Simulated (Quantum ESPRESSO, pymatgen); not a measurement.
# BaZrO3: is the PBE cell converged?

A determination of BaZrO3 (Journal of Solid State Chemistry 175 170 2003; from the Crystallography Open Database) has the symmetry Pm-3m by its coordinates and, in the standard setting, a = 4.1913 Å; the temperature isn't stated. No second independent entry passed a screen for date, conditions and known doubts. An edge of 4.192 Å at 300 K is reported in arxiv:cond-mat/0602127. The calculations give a static lattice, without the thermal and zero-point expansion that the measured cell holds, so a cell somewhat smaller than measured can be the better one. Before PBE is judged against this, how far do numerical settings move its result?

Calculated with Quantum ESPRESSO 7.5; plane-wave DFT, scalar-relativistic, without spin-orbit coupling; levels PBE, program as each step says.

## Step 1: Set-up

It takes space group Pm-3m (No. 221, cubic). Conventional cell: a = 4.191 Å, b = 4.191 Å, c = 4.191 Å, α = 90.00°, β = 90.00°, γ = 90.00°. Ba has 12 O at 2.96 Å nearest. Nearest to Zr lie 6 O at 2.10 Å. Nearest to O lie 2 Zr at 2.10 Å and 4 Ba at 2.96 Å. Farther neighbours and most contacts between anions are not listed.

## Step 2: PBE, the base run (Quantum ESPRESSO, GBRV 1.5 ultrasoft)

PBE is the base level; it sets the cell against which the other runs are read. The cutoff is 544 eV.

pw.in

```
&control
  calculation = 'vc-relax'
  pseudo_dir = './'
  outdir = './tmp'
  disk_io = 'none'
  tstress = .true.
  tprnfor = .true.
  forc_conv_thr = 3.89e-04
  etot_conv_thr = 1.0e-4
  nstep = 60
/
&system
  ibrav = 0
  nat = 5
  ntyp = 3
  ecutwfc = 40
  ecutrho = 240
  occupations = 'smearing'
  smearing = 'fd'
  degauss = 0.00367
/
&electrons
  conv_thr = 2.5e-08
  mixing_beta = 0.4
  electron_maxstep = 120
/
&ions
/
&cell
  press_conv_thr = 0.15
/
ATOMIC_SPECIES
  Ba 137.327 ba_pbe_v1.uspp.F.UPF
  Zr 91.224 zr_pbe_v1.uspp.F.UPF
  O 15.999 o_pbe_v1.2.uspp.F.UPF
CELL_PARAMETERS angstrom
  4.19134000 0.00000000 0.00000000
  0.00000000 4.19134000 0.00000000
  0.00000000 0.00000000 4.19134000
ATOMIC_POSITIONS crystal
  Ba 0.00000000 0.00000000 0.00000000
  Zr 0.50000000 0.50000000 0.50000000
  O 0.00000000 0.50000000 0.50000000
  O 0.50000000 0.00000000 0.50000000
  O 0.50000000 0.50000000 0.00000000
K_POINTS automatic
  6 6 6 0 0 0
```

The run is started by

```sh
OMP_NUM_THREADS=1 mpirun -n 8 pw.x -nk 8 -in pw.in > pw.x.log
```

The log of the run:

```text
Program PWSCF v.7.5 starts

     This program is part of the open-source Quantum ESPRESSO suite
     for quantum simulation of materials; please cite
         "P. Giannozzi et al., J. Phys.:Condens. Matter 21 395502 (2009);
         "P. Giannozzi et al., J. Phys.:Condens. Matter 29 465901 (2017);
         "P. Giannozzi et al., J. Chem. Phys. 152 154105 (2020);
          URL
     in publications or presentations arising from this work. More details at

     Parallel version (MPI & OpenMP), running on       8 processor cores
     Number of MPI processes:                 8
     Threads/MPI process:                     1

     MPI processes distributed on     1 nodes
     197351 MiB available memory on the printing compute node when the environment starts

     Current dimensions of program PWSCF are:
     Max number of different atomic species (ntypx) = 10
     Max number of k-points (npk) =  40000
     Max angular momentum in pseudopotentials (lmaxx) =  4
     Message from routine setup:
     using ibrav=0 with symmetry is DISCOURAGED, use correct ibrav instead

     K-points division:     npool     =       8
     Subspace diagonalization in iterative solution of the eigenvalue problem:
     a serial algorithm will be used

     G-vector sticks info
     --------------------
     sticks:   dense  smooth     PW     G-vecs:    dense   smooth      PW
     Sum        1201     793    241                31343    17071    2945

     Using Slab Decomposition

     bravais-lattice index     =            0
     lattice parameter (alat)  =       7.9205  a.u.
     unit-cell volume          =     496.8843 (a.u.)^3
     number of atoms/cell      =            5
     number of atomic types    =            3
     number of electrons       =        40.00
     number of Kohn-Sham states=           24
     kinetic-energy cutoff     =      40.0000  Ry
     charge density cutoff     =     240.0000  Ry
     scf convergence threshold =      2.5E-08
     mixing beta               =       0.4000
     number of iterations used =            8  plain     mixing
     energy convergence thresh.=      1.0E-04
     force convergence thresh. =      3.9E-04
     press convergence thresh. =      1.5E-01
     Exchange-correlation= SLA  PW   PBE  PBE
                           (   1   4   3   4   0   0   0)
     nstep                     =           60

     celldm(1)=   7.920485  celldm(2)=   0.000000  celldm(3)=   0.000000
     celldm(4)=   0.000000  celldm(5)=   0.000000  celldm(6)=   0.000000

     crystal axes: (cart. coord. in units of alat)
               a(1) = (   1.000000   0.000000   0.000000 )
               a(2) = (   0.000000   1.000000   0.000000 )
               a(3) = (   0.000000   0.000000   1.000000 )

     reciprocal axes: (cart. coord. in units 2 pi/alat)
               b(1) = (  1.000000  0.000000  0.000000 )
               b(2) = (  0.000000  1.000000  0.000000 )
               b(3) = (  0.000000  0.000000  1.000000 )

     PseudoPot. # 1 for Ba read from file:
     ./ba_pbe_v1.uspp.F.UPF
     Pseudo is Ultrasoft + core correction, Zval = 10.0
     Generated by new atomic code, or converted to UPF format
     Using radial grid of  907 points,  7 beta functions with:
                l(1) =   0
                l(2) =   0
                l(3) =   1
                l(4) =   1
                l(5) =   2
                l(6) =   2
                l(7) =   3
     Q(r) pseudized with  6 coefficients,  rinner =    1.700   1.700   1.700
                                                       1.700   1.700   1.700
                                                       1.700

     PseudoPot. # 2 for Zr read from file:
     ./zr_pbe_v1.uspp.F.UPF
     Pseudo is Ultrasoft + core correction, Zval = 12.0
     Generated by new atomic code, or converted to UPF format
     Using radial grid of  887 points,  6 beta functions with:
                l(1) =   0
                l(2) =   0
                l(3) =   1
[...]
Q(r) pseudized with  6 coefficients,  rinner =    1.200   1.200   1.200
                                                       1.200   1.200

     PseudoPot. # 3 for O  read from file:
     ./o_pbe_v1.2.uspp.F.UPF
     Pseudo is Ultrasoft + core correction, Zval =  6.0
     Generated by new atomic code, or converted to UPF format
     Using radial grid of  737 points,  5 beta functions with:
[...]
Q(r) pseudized with  8 coefficients,  rinner =    0.900   0.900   0.900
                                                       0.900   0.900

     atomic species   valence    mass     pseudopotential
     Ba               10.00   137.32700     Ba( 1.00)
     Zr               12.00    91.22400     Zr( 1.00)
     O                 6.00    15.99900     O ( 1.00)

     48 Sym. Ops., with inversion, found

   Cartesian axes

     site n.     atom                  positions (alat units)
         1        Ba     tau(   1) = (   0.0000000   0.0000000   0.0000000  )
         2        Zr     tau(   2) = (   0.5000000   0.5000000   0.5000000  )
         3        O      tau(   3) = (   0.0000000   0.5000000   0.5000000  )
         4        O      tau(   4) = (   0.5000000   0.0000000   0.5000000  )
[...]
Q(r) pseudized with  6 coefficients,  rinner =    1.700   1.700   1.700
                                                       1.700   1.700   1.700
                                                       1.700

     PseudoPot. # 2 for Zr read from file:
     ./zr_pbe_v1.uspp.F.UPF
     Pseudo is Ultrasoft + core correction, Zval = 12.0
     Generated by new atomic code, or converted to UPF format
     Using radial grid of  887 points,  6 beta functions with:
[...]
Q(r) pseudized with  6 coefficients,  rinner =    1.200   1.200   1.200
                                                       1.200   1.200

     PseudoPot. # 3 for O  read from file:
     ./o_pbe_v1.2.uspp.F.UPF
     Pseudo is Ultrasoft + core correction, Zval =  6.0
     Generated by new atomic code, or converted to UPF format
     Using radial grid of  737 points,  5 beta functions with:
                l(1) =   0
                l(2) =   0
                l(3) =   1
                l(4) =   1
                l(5) =   2
     Q(r) pseudized with  8 coefficients,  rinner =    0.900   0.900   0.900
                                                       0.900   0.900

     atomic species   valence    mass     pseudopotential
     Ba               10.00   137.32700     Ba( 1.00)
     Zr               12.00    91.22400     Zr( 1.00)
     O                 6.00    15.99900     O ( 1.00)

     48 Sym. Ops., with inversion, found

   Cartesian axes

     site n.     atom                  positions (alat units)
         1        Ba     tau(   1) = (   0.0000000   0.0000000   0.0000000  )
         2        Zr     tau(   2) = (   0.5047069   0.5047069   0.5047069  )
         3        O      tau(   3) = (   0.0000000   0.5047069   0.5047069  )
         4        O      tau(   4) = (   0.5047069   0.0000000   0.5047069  )
         5        O      tau(   5) = (   0.5047069   0.5047069   0.0000000  )

     number of k points=    20  Fermi-Dirac smearing, width (Ry)=  0.0037
     [... k-point list left out ...]

     Dense  grid:    31967 G-vectors     FFT dimensions: (  40,  40,  40)

     Smooth grid:    17461 G-vectors     FFT dimensions: (  36,  36,  36)

     Estimated max dynamical RAM per process >      63.42 MB

     Estimated total dynamical RAM >     452.76 MB

     Check: negative core charge=   -0.000003

     Initial potential from superposition of free atoms

     starting charge      39.9828, renormalised to      40.0000

[...]
Starting wfcs are   38 randomized atomic wfcs

[...]
per-process dynamical memory:    63.5 Mb

     Self-consistent Calculation

[...]
total energy              =    -267.10066072 Ry
[...]
iteration #  9     ecut=    40.00 Ry     beta= 0.40
     Davidson diagonalization with overlap
     ethr =  1.83E-09,  avg # of iterations =  2.0

[...]
total cpu time spent up to now is       25.0 secs

     total energy              =    -267.10066081 Ry
     estimated scf accuracy    <       0.00000005 Ry

     iteration # 10     ecut=    40.00 Ry     beta= 0.40
     Davidson diagonalization with overlap
     ethr =  1.16E-10,  avg # of iterations =  3.5

[...]
total cpu time spent up to now is       25.6 secs

     total energy              =    -267.10066083 Ry
     estimated scf accuracy    <          2.4E-09 Ry

     iteration # 11     ecut=    40.00 Ry     beta= 0.40
     Davidson diagonalization with overlap
     ethr =  6.03E-12,  avg # of iterations =  2.1

     negative rho (up, down):  1.524E-01 0.000E+00

     total cpu time spent up to now is       26.1 secs

     total energy              =    -267.10066084 Ry
     estimated scf accuracy    <          2.6E-10 Ry

     iteration # 12     ecut=    40.00 Ry     beta= 0.40
     Davidson diagonalization with overlap
     ethr =  6.60E-13,  avg # of iterations =  3.8

     negative rho (up, down):  1.524E-01 0.000E+00

     total cpu time spent up to now is       26.6 secs

     total energy              =    -267.10066084 Ry
     estimated scf accuracy    <          2.8E-10 Ry

     iteration # 13     ecut=    40.00 Ry     beta= 0.40
     Davidson diagonalization with overlap
     ethr =  6.60E-13,  avg # of iterations =  2.4

     negative rho (up, down):  1.524E-01 0.000E+00

     total cpu time spent up to now is       27.1 secs

     End of self-consistent calculation
     [... eigenvalues left out ...]
     the Fermi energy is    11.1498 ev

!    total energy              =    -267.10066084 Ry
     estimated scf accuracy    <          5.9E-12 Ry
     smearing contrib. (-TS)   =      -0.00000000 Ry
     internal energy E=F+TS    =    -267.10066084 Ry

     The total energy is F=E-TS. E is the sum of the following terms:
     one-electron contribution =     -53.93676069 Ry
     hartree contribution      =      50.67247130 Ry
     xc contribution           =     -67.69385473 Ry
     ewald contribution        =    -196.14251671 Ry

     convergence has been achieved in  13 iterations

     negative rho (up, down):  1.524E-01 0.000E+00

     Forces acting on atoms (cartesian axes, Ry/au):

     atom    1 type  1   force =     0.00000000    0.00000000    0.00000000
     atom    2 type  2   force =     0.00000000    0.00000000    0.00000000
     atom    3 type  3   force =     0.00000000    0.00000000    0.00000000
     atom    4 type  3   force =     0.00000000    0.00000000    0.00000000
     atom    5 type  3   force =     0.00000000    0.00000000    0.00000000

     Total force =     0.000000     Total SCF correction =     0.000000

     Computing stress (Cartesian axis) and pressure

     negative rho (up, down):  1.524E-01 0.000E+00
          total   stress  (Ry/bohr**3)                   (kbar)     P=        0.42
   0.00000287   0.00000000   0.00000000            0.42        0.00        0.00
   0.00000000   0.00000287   0.00000000            0.00        0.42        0.00
   0.00000000   0.00000000   0.00000287            0.00        0.00        0.42

     Message from routine punch:
     Nothing written, as per user request (disk_io='none')

     [... timings left out ...]
=------------------------------------------------------------------------------=
   JOB DONE.
=------------------------------------------------------------------------------=
```

The job ended after 29 s (8 MPI ranks of AMD EPYC 7R13 (Zen 3), shared host; peak memory 0.84 GiB).

Relaxation path:

```
step  energy less that of the first step (eV)  largest force (eV/Å)  volume (Å³)
   1                                   0.0000                0.0000        73.63
   2                                  -0.0281                0.0000        75.36
   3                                  -0.0290                0.0000        75.71
   4                                  -0.0290                0.0000        75.73
   5                                  -0.0304                0.0000        75.73
```

```
conventional cell, symmetrised  before  after  change
                         a (Å)   4.191  4.231  +0.9 %
                         b (Å)   4.191  4.231  +0.9 %
                         c (Å)   4.191  4.231  +0.9 %
              volume (Å³/atom)   14.73  15.15  +2.9 %
```

The relaxed structure:

```cif
data_structure
_symmetry_space_group_name_H-M 'P 1'
_symmetry_Int_Tables_number 1
_cell_length_a 4.2308
_cell_length_b 4.2308
_cell_length_c 4.2308
_cell_angle_alpha 90.000
_cell_angle_beta 90.000
_cell_angle_gamma 90.000
_cell_volume 75.73
loop_
_atom_site_label
_atom_site_type_symbol
_atom_site_fract_x
_atom_site_fract_y
_atom_site_fract_z
_atom_site_occupancy
Ba1 Ba 0.00000 0.00000 0.00000 1
Zr2 Zr 0.50000 0.50000 0.50000 1
O3 O 0.00000 0.50000 0.50000 1
O4 O 0.50000 0.00000 0.50000 1
O5 O 0.50000 0.50000 0.00000 1
```

Quantum ESPRESSO ends a cell relaxation with one calculation on a basis chosen anew, whose energy isn't comparable with those of the walk. The program keeps the symmetry of the start, so no distortion to lower symmetry was tested.

Conventional cell: a = 4.2308 Å (+0.94 %); volume 15.146 Å³ an atom.

PBE: volume error +2.9 %.

## Step 3: PBE, k-mesh 3×3×3

This run takes the base input with another k-mesh, to see whether the cell has converged in Brillouin-zone sampling.

Changes to pw.in since step 2:

```diff
@@ -46,2 +46,2 @@
 K_POINTS automatic
-  6 6 6 0 0 0
+  3 3 3 0 0 0
```

The log of the run:

```text
[banner, memory and clock lines left out]
Program PWSCF v.7.5 starts

          URL

     Message from routine setup:
     using ibrav=0 with symmetry is DISCOURAGED, use correct ibrav instead

     Message from routine divide_et_impera:
     suboptimal parallelization: some nodes have no k-points

     G-vector sticks info

     bravais-lattice index     =            0
     lattice parameter (alat)  =       7.9205  a.u.
[...]
Computing stress (Cartesian axis) and pressure

     negative rho (up, down):  1.525E-01 0.000E+00
          total   stress  (Ry/bohr**3)                   (kbar)     P=        0.37
[...]
0.00000000   0.00000252   0.00000000            0.00        0.37        0.00
   0.00000000   0.00000000   0.00000252            0.00        0.00        0.37

     Message from routine punch:
     Nothing written, as per user request (disk_io='none')

     [... timings left out ...]
[key lines of the parts left out:]
!    total energy              =    -267.09571445 Ry
the Fermi energy is    11.1227 ev
convergence has been achieved in  11 iterations
```

Run time: 19 s. Hardware: 8 MPI ranks; peak memory 0.82 GiB.

Conventional cell: a = 4.2323 Å (+0.98 %); volume 15.162 Å³ an atom.

PBE, k-mesh 3×3×3: volume error +3.0 %, against +2.9 % for PBE; the edges move by 0.04 % at most.

## Step 4: PBE, cutoff 735 eV

This run takes the base input with another plane-wave cutoff, for wavefunctions and density alike. Stress converges more slowly with the basis than energy does, so cells feel a low cutoff first.

Changes to pw.in since step 3:

```diff
@@ -15,4 +15,4 @@
   ntyp = 3
-  ecutwfc = 40
-  ecutrho = 240
+  ecutwfc = 54
+  ecutrho = 324
   occupations = 'smearing'
@@ -46,2 +46,2 @@
 K_POINTS automatic
-  3 3 3 0 0 0
+  6 6 6 0 0 0
```

The log of the run:

```text
[banner, memory and clock lines left out]
Program PWSCF v.7.5 starts

          URL

     Message from routine setup:
     using ibrav=0 with symmetry is DISCOURAGED, use correct ibrav instead

     G-vector sticks info

     bravais-lattice index     =            0
     lattice parameter (alat)  =       7.9205  a.u.
     unit-cell volume          =     496.8843 (a.u.)^3
     number of atoms/cell      =            5
[...]
Computing stress (Cartesian axis) and pressure

     negative rho (up, down):  1.546E-01 0.000E+00
          total   stress  (Ry/bohr**3)                   (kbar)     P=        0.08
[...]
0.00000000   0.00000057   0.00000000            0.00        0.08        0.00
   0.00000000   0.00000000   0.00000057            0.00        0.00        0.08

     Message from routine punch:
     Nothing written, as per user request (disk_io='none')

     [... timings left out ...]
[key lines of the parts left out:]
!    total energy              =    -267.10249734 Ry
the Fermi energy is    11.1576 ev
convergence has been achieved in  13 iterations
```

It took 46 s on 8 MPI ranks; peak memory 1 GiB.

Conventional cell: a = 4.2302 Å (+0.93 %); volume 15.139 Å³ an atom.

PBE, cutoff 735 eV: volume error +2.8 %, against +2.9 % for PBE; the edges move by 0.01 % at most.

(Continued in part 2 of 2.)

[Logs are printed without paths, hosts, clocks, repeated set-up lines and the standing remarks that a program may print on its own settings, such as how far it seeks lower states.]

[Hosts, paths, dates, database ids (printed as entryN), source tags and the programs' standing remarks are cut or masked in the printed files.]

[Quantum ESPRESSO's closing line is left out.]
